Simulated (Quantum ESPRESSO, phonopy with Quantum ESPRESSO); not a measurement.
# AgBr (Fm-3m): a volume series of phonon spectra

Which modes of AgBr drive its thermal expansion?

Measurements to reproduce:
- volume expansion coefficient 102.3 1e-6/K near room temperature (given in “Descriptors for thermal expansion in solids”, 2017, arXiv:1701.03966)

Program: Quantum ESPRESSO 7.5. Level of theory: DFT LDA, scalar-relativistic, plane waves, PseudoDojo norm-conserving pseudopotentials. Results are calculated unless marked as measured.

Most raw output is cut from this account.

The database entry behind the starting cell differs from later determinations by our own check (about 0.6 % short of the room-temperature cell), so it need not match the best structure at ambient conditions.

### 1. The structure

Symmetry: Fm-3m, No. 225, cubic system. The conventional cell has a = 5.740 Å, b = 5.740 Å, c = 5.740 Å, α = 90.00°, β = 90.00°, γ = 90.00°. Ag has 6 Br at 2.87 Å nearest. Nearest to Br lie 6 Ag at 2.87 Å. Farther neighbours and most contacts between anions are not listed.

### 2. A first coarse run

Before spending time, one coarse run tells the gap and the pressure of the starting cell.

The input, probe.in:

```
 &control
    calculation='scf',
    prefix='x',
    outdir='./tmp',
    pseudo_dir='./pseudo',
    tprnfor=.true.,
    tstress=.true.,
    verbosity='high',
 /
 &system
    ibrav=0,
    nat=2,
    ntyp=2,
    ecutwfc=86.0,
    occupations='smearing',
    smearing='gaussian',
    degauss=0.01,
 /
 &electrons
    conv_thr=1.0d-07,
    mixing_beta=0.7,
    electron_maxstep=100,
 /
ATOMIC_SPECIES
 Ag    107.8682  Ag.upf
 Br     79.9040  Br.upf
CELL_PARAMETERS angstrom
     0.000000000    2.870150000    2.870150000
     2.870150000    0.000000000    2.870150000
     2.870150000    2.870150000    0.000000000
ATOMIC_POSITIONS crystal
 Ag     0.000000000   0.000000000   0.000000000
 Br     0.500000000   0.500000000   0.500000000
K_POINTS automatic
 6 6 6 0 0 0
```

Command:

```sh
> OMP_NUM_THREADS=1 mpirun -n 4 pw.x -nk 4 -in probe.in > probe.out
```

It took 4.8 s on 4 MPI ranks of Arm Neoverse V1, shared host.

Numbers from this step:

| Item | Value |
| --- | --- |
| volume per atom | 23.64 Å³ |
| pressure | -4.163 GPa |
| gap on the k-mesh | 0.3749 eV |

The start is under -4.2 GPa at this level and looks like an insulator or semiconductor on this mesh.

### 3. Relaxation

Phonons are second derivatives about a minimum, so cell and atoms are relaxed first, inside the symmetry of the start.

The input, relax.in:

```
 &control
    calculation='vc-relax',
    prefix='x',
    outdir='./tmp',
    pseudo_dir='./pseudo',
    tprnfor=.true.,
    tstress=.true.,
    forc_conv_thr=2.0d-05,
    etot_conv_thr=1.0d-07,
    nstep=40,
 /
 &system
    ibrav=0,
    nat=2,
    ntyp=2,
    ecutwfc=86.0,
    occupations='fixed',
    nbnd=15,
 /
 &electrons
    conv_thr=1.0d-11,
    mixing_beta=0.7,
    electron_maxstep=100,
 /
 &ions
 /
 &cell
    press_conv_thr=0.1,
 /
ATOMIC_SPECIES
 Ag    107.8682  Ag.upf
 Br     79.9040  Br.upf
CELL_PARAMETERS angstrom
     0.000000000    2.870150000    2.870150000
     2.870150000    0.000000000    2.870150000
     2.870150000    2.870150000    0.000000000
ATOMIC_POSITIONS crystal
 Ag     0.000000000   0.000000000   0.000000000
 Br     0.500000000   0.500000000   0.500000000
K_POINTS automatic
 10 10 10 0 0 0
```

Command:

```sh
> OMP_NUM_THREADS=1 mpirun -n 4 pw.x -nk 4 -in relax.in > relax.out
```

Run time: 88 s. Hardware: 4 MPI ranks.

Step by step:

```tsv
step	energy less that of the first step (eV)	largest force (eV/Å)	volume (Å³)
1	0.0000	0.0000	47.29
2	-0.0241	0.0000	46.27
3	-0.0477	0.0000	44.77
4	-0.0544	0.0000	43.34
5	-0.0545	0.0000	43.52
6	-0.0545	0.0000	43.51
7	-0.0544	0.0000	43.51
```

```tsv
conventional cell, symmetrised	before	after	change
a (Å)	5.740	5.583	-2.7 %
b (Å)	5.740	5.583	-2.7 %
c (Å)	5.740	5.583	-2.7 %
volume (Å³/atom)	23.64	21.76	-8.0 %
```

The relaxed structure:

```xyz
2
Lattice="0.0000 2.7917 2.7917 2.7917 0.0000 2.7917 2.7917 2.7917 0.0000" Properties=species:S:1:pos:R:3 pbc="T T T"
Ag    0.0000    0.0000    0.0000
Br    2.7917    2.7917    2.7917
```

Numbers from this step:

- volume per atom: 21.76 Å³
- pressure: -0.01200 GPa
- gap on the k-mesh: 0.3803 eV

After the last step pw.x solved the final cell once more on a basis chosen for it, which moves the energy without moving the atoms.

### 4. Ground state at this cell

A tight ground state at this cell gives the energy of this member; its pressure is the stress at this cutoff, which can carry an offset from the finite basis.

The input, scf.in:

```
 &control
    calculation='scf',
    prefix='x',
    outdir='./tmp',
    pseudo_dir='./pseudo',
    tprnfor=.true.,
    tstress=.true.,
 /
 &system
    ibrav=0,
    nat=2,
    ntyp=2,
    ecutwfc=86.0,
    occupations='fixed',
    nbnd=15,
 /
 &electrons
    conv_thr=1.0d-12,
    mixing_beta=0.7,
    electron_maxstep=100,
 /
ATOMIC_SPECIES
 Ag    107.8682  Ag.upf
 Br     79.9040  Br.upf
CELL_PARAMETERS angstrom
     0.000000000    2.791655800    2.791655800
     2.791655800    0.000000000    2.791655800
     2.791655800    2.791655800    0.000000000
ATOMIC_POSITIONS crystal
 Ag     0.000000000   0.000000000   0.000000000
 Br     0.500000000   0.500000000   0.500000000
K_POINTS automatic
 10 10 10 0 0 0
```

Command:

```sh
> OMP_NUM_THREADS=1 mpirun -n 4 pw.x -nk 4 -in scf.in > scf.out
```

Wall time 15 s (4 MPI ranks).

On a basis chosen for the relaxed cell the pressure is -0.012 GPa, small enough for phonons.

### 5. Born charges and dielectric tensor

In a polar crystal the Born charges and ε∞ give the long-range dipole term that a finite supercell misses. They are those of this k-mesh and were not tested on a denser one; where the gap is small they converge slowly, and the LO modes with them.

The input, ph.in:

```
phonons
 &inputph
    prefix='x',
    outdir='./tmp',
    fildyn='x.dyn',
    tr2_ph=1.0d-18,
    epsil=.true.,
 /
0.000000000 0.000000000 0.000000000
```

scf.in is that of step 4.

Command:

```sh
> OMP_NUM_THREADS=1 mpirun -n 4 ph.x -nk 4 -in ph.in > ph.out
```

Wall time 7.6 min (4 MPI ranks).

Numbers from this step:

```yaml
gamma_frequencies: -0.46, -0.46, -0.46, 96.84, 96.84, 96.84 cm⁻¹ (negative: imaginary)
gamma_symmetry: T_1u G_15 G_4- I, T_1u G_15 G_4- I, T_1u G_15 G_4- I, T_1u G_15 G_4- I, T_1u G_15 G_4- I, T_1u G_15 G_4- I
```

ε∞:

```
6.94 0.00 0.00
0.00 6.94 0.00
0.00 0.00 6.94
```

Born charge (rows field, columns displacement), before the sum rule (e), principal values of the symmetric part by kind of site:

```tsv
atom	atoms with these values	low	middle	high	mean
Ag1	1	1.51	1.51	1.51	1.51
Br2	1	-1.51	-1.51	-1.51	-1.51
```

In full for Ag1:

```
1.51 0.00 0.00
0.00 1.51 0.00
0.00 0.00 1.51
```

The Born charges sum to zero within 0.0026 e; the rest is removed before use. Acoustic frequencies in this log differ from zero by the error of the sum rule, which ph.x does not impose.

### 6. Forces on a displaced cell

One atom (for the harmonic constants) or a pair of atoms (for the cubic ones) is moved by a few hundredths of an ångström; the forces on all atoms give a column of force constants. The threshold is tight because the forces are small.

System of this step: AgBr. The structure is orthorhombic, space group Imm2 (No. 44). Conventional cell: a = 7.896 Å, b = 11.167 Å, c = 7.896 Å, α = 90.00°, β = 90.00°, γ = 90.00°. Nearest to Ag lie 6 Br at 2.79 Å. Ag has 6 Br at 2.79 Å nearest. Nearest to Ag lie 6 Br at 2.79 to 2.81 Å. Nearest to Ag lie 6 Br at 2.78 to 2.79 Å. Br has 6 Ag at 2.78 to 2.81 Å nearest. Nearest to Br lie 6 Ag at 2.79 Å. Farther neighbours and most contacts between anions are not listed.

The input, disp-00002.in:

```
 &control
    calculation='scf',
    prefix='x',
    outdir='./tmp',
    pseudo_dir='./pseudo',
    tprnfor=.true.,
    disk_io='none',
 /
 &system
    ibrav=0,
    nat=16,
    ntyp=2,
    ecutwfc=86.0,
    occupations='fixed',
    nbnd=106,
 /
 &electrons
    conv_thr=1.0d-11,
    mixing_beta=0.7,
    electron_maxstep=100,
 /
ATOMIC_SPECIES
 Ag    107.8682  Ag.upf
 Br     79.9040  Br.upf
CELL_PARAMETERS angstrom
     0.000000000    5.583311600    5.583311600
     5.583311600    0.000000000    5.583311600
     5.583311600    5.583311600    0.000000000
ATOMIC_POSITIONS crystal
 Ag     0.000000000   0.000000000   0.000000000
 Ag     0.500000000   0.000000000   0.000000000
 Ag     0.000000000   0.500000000   0.000000000
 Ag     0.500000000   0.500000000   0.000000000
 Ag     0.000000000   0.000000000   0.500000000
 Ag     0.500000000   0.000000000   0.500000000
 Ag     0.000000000   0.500000000   0.500000000
 Ag     0.500000000   0.500000000   0.500000000
 Br     0.252532930   0.250000000   0.250000000
 Br     0.750000000   0.250000000   0.250000000
 Br     0.250000000   0.750000000   0.250000000
 Br     0.750000000   0.750000000   0.250000000
 Br     0.250000000   0.250000000   0.750000000
 Br     0.750000000   0.250000000   0.750000000
 Br     0.250000000   0.750000000   0.750000000
 Br     0.750000000   0.750000000   0.750000000
K_POINTS automatic
 4 4 4 0 0 0
```

Command:

```sh
> OMP_NUM_THREADS=1 mpirun -n 2 pw.x -nk 2 -in disp-00002.in > disp-00002.out
```

Wall time 21 min (2 MPI ranks); 42 min of CPU time.

At this level the gap is 0.38 eV on the k-mesh of the self-consistent run, which can miss the band edges.

### 7. A displaced supercell

disp-00001.in, as its differences from disp-00002.in of step 6:

```diff
@@ -29,3 +29,3 @@
 ATOMIC_POSITIONS crystal
- Ag     0.000000000   0.000000000   0.000000000
+ Ag     0.002532930   0.000000000   0.000000000
  Ag     0.500000000   0.000000000   0.000000000
@@ -37,3 +37,3 @@
  Ag     0.500000000   0.500000000   0.500000000
- Br     0.252532930   0.250000000   0.250000000
+ Br     0.250000000   0.250000000   0.250000000
  Br     0.750000000   0.250000000   0.250000000
```

Command:

```sh
> OMP_NUM_THREADS=1 mpirun -n 2 pw.x -nk 2 -in disp-00001.in > disp-00001.out
```

The job ended after 22 min (2 MPI ranks; 44 min of CPU time).

### 8. Lattice dynamics at this volume, V/V0 1

This step: DFT LDA, scalar-relativistic, plane waves, PseudoDojo norm-conserving pseudopotentials (phonopy with Quantum ESPRESSO 4.10.0 / 7.5).

Wall time 22 min (4 threads).

Numbers from this step:

```
point group                              : m-3m
highest frequency                        : 146.9 cm⁻¹
Debye temperature from the second moment : 167 K
lowest frequency on the path             : 0 cm⁻¹
zero-point energy                        : 0.03033 eV/cell
Γ frequencies                            : 0, 0, 0, 96.85, 96.85, 96.85 cm⁻¹ (negative: imaginary)
```

Phonopy, LO-TO term from ph.x's tensors. The phonon branches at the labelled points (cm⁻¹):

```tsv
point	branch 1	branch 2	branch 3	branch 4	branch 5	branch 6
Γ	0	0	0	97	97	132
halfway	21	21	86	108	108	113
X	31	31	50	122	122	147
halfway	32	44	49	118	123	144
U	35	46	67	106	125	137
jump to K	35	46	67	106	125	137
halfway	22	48	70	85	109	128
Γ	0	0	0	97	97	132
halfway	30	30	74	86	86	138
L	43	43	73	73	104	142
halfway	42	46	83	87	112	138
W	42	42	76	99	132	132
halfway	34	48	53	114	124	142
X	31	31	50	122	122	147
```

Harmonic. Thermo, by row:

```tsv
T (K)	F_vib (meV/atom)	S (J/mol-atom/K)	C_V (J/mol-atom/K)
0	15.17	0	0
50	12.63	12.5	15.98
100	2.46	25.88	21.89
150	-13.48	35.12	23.49
200	-33.53	41.97	24.1
250	-56.73	47.38	24.4
300	-82.47	51.85	24.56
350	-110.3	55.64	24.66
400	-140.1	58.94	24.73
450	-171.4	61.85	24.77
500	-204.1	64.47	24.8
550	-238.1	66.83	24.83
600	-273.3	68.99	24.84
650	-309.6	70.98	24.86
700	-346.9	72.82	24.87
750	-385.1	74.54	24.88
800	-424.1	76.14	24.89
850	-464	77.65	24.89
900	-504.6	79.08	24.9
950	-545.9	80.42	24.9
1000	-587.9	81.7	24.91
```

Phonopy on the run's constants, 17x17x17 mesh, Gaussian sigma 2.0 cm⁻¹. Table of modes by wavenumber; read off at these points; values in 1/cm⁻¹/cell:

```tsv
wavenumber (cm⁻¹)	Ag	Br
-5.0	0	0
0.0	1.1e-4	7.9e-5
5.0	7.6e-4	5.9e-4
10.0	0.00258	0.00207
15.0	0.00543	0.00452
20.0	0.00898	0.00765
25.0	0.0143	0.0120
30.0	0.0300	0.0224
35.0	0.0412	0.0312
40.0	0.0352	0.0324
45.0	0.0333	0.0341
48.0	0.0320	0.0346
50.0	0.0299	0.0335
55.0	0.0192	0.0182
60.0	0.0108	0.00437
65.0	0.0233	0.00542
70.0	0.0398	0.00717
73.8	0.0436	0.00994
75.0	0.0425	0.0101
80.0	0.0348	0.0101
85.0	0.0230	0.00974
90.0	0.0274	0.0147
94.2	0.0335	0.0209
95.0	0.0328	0.0223
100.0	0.0287	0.0264
105.0	0.0285	0.0243
110.0	0.0193	0.0238
115.0	0.0144	0.0230
120.0	0.0134	0.0278
125.0	0.0117	0.0353
130.0	0.0105	0.0438
135.0	0.0127	0.0639
136.0	0.0121	0.0657
140.0	0.00620	0.0427
145.0	0.00132	0.00670
150.0	5.0e-5	1.8e-4
155.0	0	0
```

No LO-TO term. The modes at Γ (shares of kinetic energy by element, %):

```tsv
mode	frequency (cm⁻¹)	symmetry	Ag %	Br %
1	0.0	T1u	57	43
2	0.0	T1u	57	43
3	0.0	T1u	57	43
4	96.8	T1u	43	57
5	96.8	T1u	43	57
6	96.8	T1u	43	57
```

Displacements in mode 6 (96.8 cm⁻¹), the largest set to 1:
```
Ag1  0.00 -0.45 -0.74
Br2  0.00  0.60  1.00
```

No mode is imaginary beyond numerical noise along the path.

The time given is that of the 2 pw.x runs on displaced cells behind this step.

### 9. Ground state at this cell, V/V0 1.02

This step: DFT LDA, scalar-relativistic, plane waves, PseudoDojo norm-conserving pseudopotentials (Quantum ESPRESSO 7.5).

System of this step: AgBr. Symmetry: Fm-3m, No. 225, cubic system. Conventional cell: a = 5.620 Å, b = 5.620 Å, c = 5.620 Å, α = 90.00°, β = 90.00°, γ = 90.00°. Ag has 6 Br at 2.81 Å nearest. Nearest to Br lie 6 Ag at 2.81 Å. Farther neighbours and most contacts between anions are not listed.

Changes to scf.in since step 5:

```diff
@@ -25,5 +25,5 @@
 CELL_PARAMETERS angstrom
-     0.000000000    2.791655800    2.791655800
-     2.791655800    0.000000000    2.791655800
-     2.791655800    2.791655800    0.000000000
+     0.000000000    2.810144126    2.810144126
+     2.810144126    0.000000000    2.810144126
+     2.810144126    2.810144126    0.000000000
 ATOMIC_POSITIONS crystal
```

Command:

```sh
> OMP_NUM_THREADS=1 mpirun -n 4 pw.x -nk 4 -in scf.in > scf.out
```

The job ended after 15 s (4 MPI ranks).

At this level the gap is 0.38 eV on the k-mesh of the self-consistent run, which can miss the band edges.

### 10. Born charges and dielectric tensor

ph.in is that of step 5.

scf.in is that of step 9.

Command:

```sh
> OMP_NUM_THREADS=1 mpirun -n 4 ph.x -nk 4 -in ph.in > ph.out
```

Run time: 7.7 min. Hardware: 4 MPI ranks.

ε∞:

```
6.86 0.00 0.00
0.00 6.86 0.00
0.00 0.00 6.86
```

The Born charges sum to zero within 0.0024 e; the rest is removed before use. Acoustic frequencies in this log differ from zero by the error of the sum rule, which ph.x does not impose.

### 11. A displaced supercell

System of this step: AgBr. Symmetry: Imm2, No. 44, orthorhombic system. The conventional cell has a = 7.948 Å, b = 11.241 Å, c = 7.948 Å, α = 90.00°, β = 90.00°, γ = 90.00°. Nearest to Ag lie 6 Br at 2.80 to 2.82 Å. Ag has 6 Br at 2.81 Å nearest. Nearest to Ag lie 6 Br at 2.81 Å. Nearest to Br lie 6 Ag at 2.81 Å. Farther neighbours and most contacts between anions are not listed.

Changes to disp-00001.in since step 7:

```diff
@@ -25,7 +25,7 @@
 CELL_PARAMETERS angstrom
-     0.000000000    5.583311600    5.583311600
-     5.583311600    0.000000000    5.583311600
-     5.583311600    5.583311600    0.000000000
+     0.000000000    5.620288251    5.620288251
+     5.620288251    0.000000000    5.620288251
+     5.620288251    5.620288251    0.000000000
 ATOMIC_POSITIONS crystal
- Ag     0.002532930   0.000000000   0.000000000
+ Ag     0.002516265   0.000000000   0.000000000
  Ag     0.500000000   0.000000000   0.000000000
```

Command:

```sh
> OMP_NUM_THREADS=1 mpirun -n 2 pw.x -nk 2 -in disp-00001.in > disp-00001.out
```

Wall time 22 min (2 MPI ranks).

### 12. Phonons, V/V0 1.02

This step: DFT LDA, scalar-relativistic, plane waves, PseudoDojo norm-conserving pseudopotentials (phonopy with Quantum ESPRESSO 4.10.0 / 7.5).

Run time: 22 min. Hardware: 4 threads; 84 min of CPU time.

Phonopy, LO-TO term from ph.x's tensors. The phonon branches at the labelled points (cm⁻¹):

```tsv
point	branch 1	branch 2	branch 3	branch 4	branch 5	branch 6
Γ	0	0	0	89	89	127
halfway	23	23	82	100	100	108
X	33	33	50	114	114	139
halfway	33	44	50	110	116	136
U	34	47	65	99	118	129
jump to K	34	47	65	99	118	129
halfway	24	42	65	81	101	124
Γ	0	0	0	89	89	127
halfway	26	26	71	79	79	132
L	34	34	68	68	100	137
halfway	39	44	78	81	105	131
W	43	43	72	94	124	124
halfway	36	49	51	107	117	134
X	33	33	50	114	114	139
```

No mode is imaginary beyond numerical noise along the path. The highest zone-centre mode (no LO–TO term) moved by -7.7 % for a volume change of +2.0 %.

The time given is that of the 2 pw.x runs on displaced cells behind this step.

### 13. Ground state at this cell, V/V0 0.98

This step: DFT LDA, scalar-relativistic, plane waves, PseudoDojo norm-conserving pseudopotentials (Quantum ESPRESSO 7.5).

System of this step: AgBr. The structure is cubic, space group Fm-3m (No. 225). Conventional cell: a = 5.546 Å, b = 5.546 Å, c = 5.546 Å, α = 90.00°, β = 90.00°, γ = 90.00°. Nearest to Ag lie 6 Br at 2.77 Å. Nearest to Br lie 6 Ag at 2.77 Å. Farther neighbours and most contacts between anions are not listed.

Changes to scf.in since step 10:

```diff
@@ -25,5 +25,5 @@
 CELL_PARAMETERS angstrom
-     0.000000000    2.810144126    2.810144126
-     2.810144126    0.000000000    2.810144126
-     2.810144126    2.810144126    0.000000000
+     0.000000000    2.772919290    2.772919290
+     2.772919290    0.000000000    2.772919290
+     2.772919290    2.772919290    0.000000000
 ATOMIC_POSITIONS crystal
```

Command:

```sh
> OMP_NUM_THREADS=1 mpirun -n 4 pw.x -nk 4 -in scf.in > scf.out
```

Elapsed: 15 s, on 4 MPI ranks.

The run ends at a pressure of 1.34 GPa.

### 14. Zone-centre response

ph.in is that of step 10.

scf.in is that of step 13.

Command:

```sh
> OMP_NUM_THREADS=1 mpirun -n 4 ph.x -nk 4 -in ph.in > ph.out
```

Wall time 7.4 min (4 MPI ranks).

The Born charges sum to zero within 0.0028 e; the rest is removed before use. Acoustic frequencies in this log differ from zero by the error of the sum rule, which ph.x does not impose.

### 15. Forces on a displaced cell

System of this step: AgBr. Symmetry: Imm2, No. 44, orthorhombic system. The conventional cell has a = 7.843 Å, b = 11.092 Å, c = 7.843 Å, α = 90.00°, β = 90.00°, γ = 90.00°. Ag has 6 Br at 2.76 to 2.79 Å nearest. Nearest to Ag lie 6 Br at 2.77 Å. Ag has 6 Br at 2.77 Å nearest. Br has 6 Ag at 2.77 Å nearest. Farther neighbours and most contacts between anions are not listed.

Changes to disp-00001.in since step 11:

```diff
@@ -25,7 +25,7 @@
 CELL_PARAMETERS angstrom
-     0.000000000    5.620288251    5.620288251
-     5.620288251    0.000000000    5.620288251
-     5.620288251    5.620288251    0.000000000
+     0.000000000    5.545838581    5.545838581
+     5.545838581    0.000000000    5.545838581
+     5.545838581    5.545838581    0.000000000
 ATOMIC_POSITIONS crystal
- Ag     0.002516265   0.000000000   0.000000000
+ Ag     0.002550045   0.000000000   0.000000000
  Ag     0.500000000   0.000000000   0.000000000
```

Command:

```sh
> OMP_NUM_THREADS=1 mpirun -n 2 pw.x -nk 2 -in disp-00001.in > disp-00001.out
```

Run time: 21 min. Hardware: 2 MPI ranks; 42 min of CPU time.

### 16. Lattice dynamics at this volume, V/V0 0.98

This step: DFT LDA, scalar-relativistic, plane waves, PseudoDojo norm-conserving pseudopotentials (phonopy with Quantum ESPRESSO 4.10.0 / 7.5).

Elapsed: 21 min, on 4 threads.

Phonopy, LO-TO term from ph.x's tensors. The phonon branches at the labelled points (cm⁻¹):

```tsv
point	branch 1	branch 2	branch 3	branch 4	branch 5	branch 6
Γ	0	0	0	104	104	138
halfway	19	19	91	115	115	118
X	30	30	49	130	130	155
halfway	31	44	48	126	131	153
U	36	44	69	114	132	146
jump to K	36	44	69	114	132	146
halfway	20	54	76	89	117	133
Γ	0	0	0	104	104	138
halfway	34	34	76	93	93	143
L	51	51	78	78	108	148
halfway	44	47	87	93	120	144
W	40	40	81	105	140	140
halfway	33	47	54	121	133	150
X	30	30	49	130	130	155
```

No mode is imaginary beyond numerical noise along the path. The highest zone-centre mode (no LO–TO term) moved by +7.7 % for a volume change of -2.0 %.

The time given is that of the 2 pw.x runs on displaced cells behind this step.

### 17. Ground state at this cell, V/V0 1.04

This step: DFT LDA, scalar-relativistic, plane waves, PseudoDojo norm-conserving pseudopotentials (Quantum ESPRESSO 7.5).

System of this step: AgBr. Symmetry: Fm-3m, No. 225, cubic system. The conventional cell has a = 5.657 Å, b = 5.657 Å, c = 5.657 Å, α = 90.00°, β = 90.00°, γ = 90.00°. Nearest to Ag lie 6 Br at 2.83 Å. Nearest to Br lie 6 Ag at 2.83 Å. Farther neighbours and most contacts between anions are not listed.

Changes to scf.in since step 14:

```diff
@@ -25,5 +25,5 @@
 CELL_PARAMETERS angstrom
-     0.000000000    2.772919290    2.772919290
-     2.772919290    0.000000000    2.772919290
-     2.772919290    2.772919290    0.000000000
+     0.000000000    2.828392326    2.828392326
+     2.828392326    0.000000000    2.828392326
+     2.828392326    2.828392326    0.000000000
 ATOMIC_POSITIONS crystal
```

Command:

```sh
> OMP_NUM_THREADS=1 mpirun -n 4 pw.x -nk 4 -in scf.in > scf.out
```

Wall time 15 s (4 MPI ranks).

The run ends at a pressure of -2.25 GPa.

### 18. Born charges and dielectric tensor

ph.in is that of step 14.

scf.in is that of step 17.

Command:

```sh
> OMP_NUM_THREADS=1 mpirun -n 4 ph.x -nk 4 -in ph.in > ph.out
```

Elapsed: 7.6 min, on 4 MPI ranks; 30 min of CPU time.

ε∞:

```
6.77 0.00 0.00
0.00 6.77 0.00
0.00 0.00 6.77
```

The Born charges sum to zero within 0.0023 e; the rest is removed before use. Acoustic frequencies in this log differ from zero by the error of the sum rule, which ph.x does not impose.

[end of part 1 of 2]

[Logs are printed without paths, hosts, clocks, repeated set-up lines and the standing remarks that a program may print on its own settings, such as how far it seeks lower states.]

[Hosts, paths, dates, database ids (printed as entryN), source tags and the programs' standing remarks are cut or masked in the printed files.]

[A step with changed settings may run another functional than the one named; its input shows which.]

[Of the runs on displaced cells, only some may be shown.]
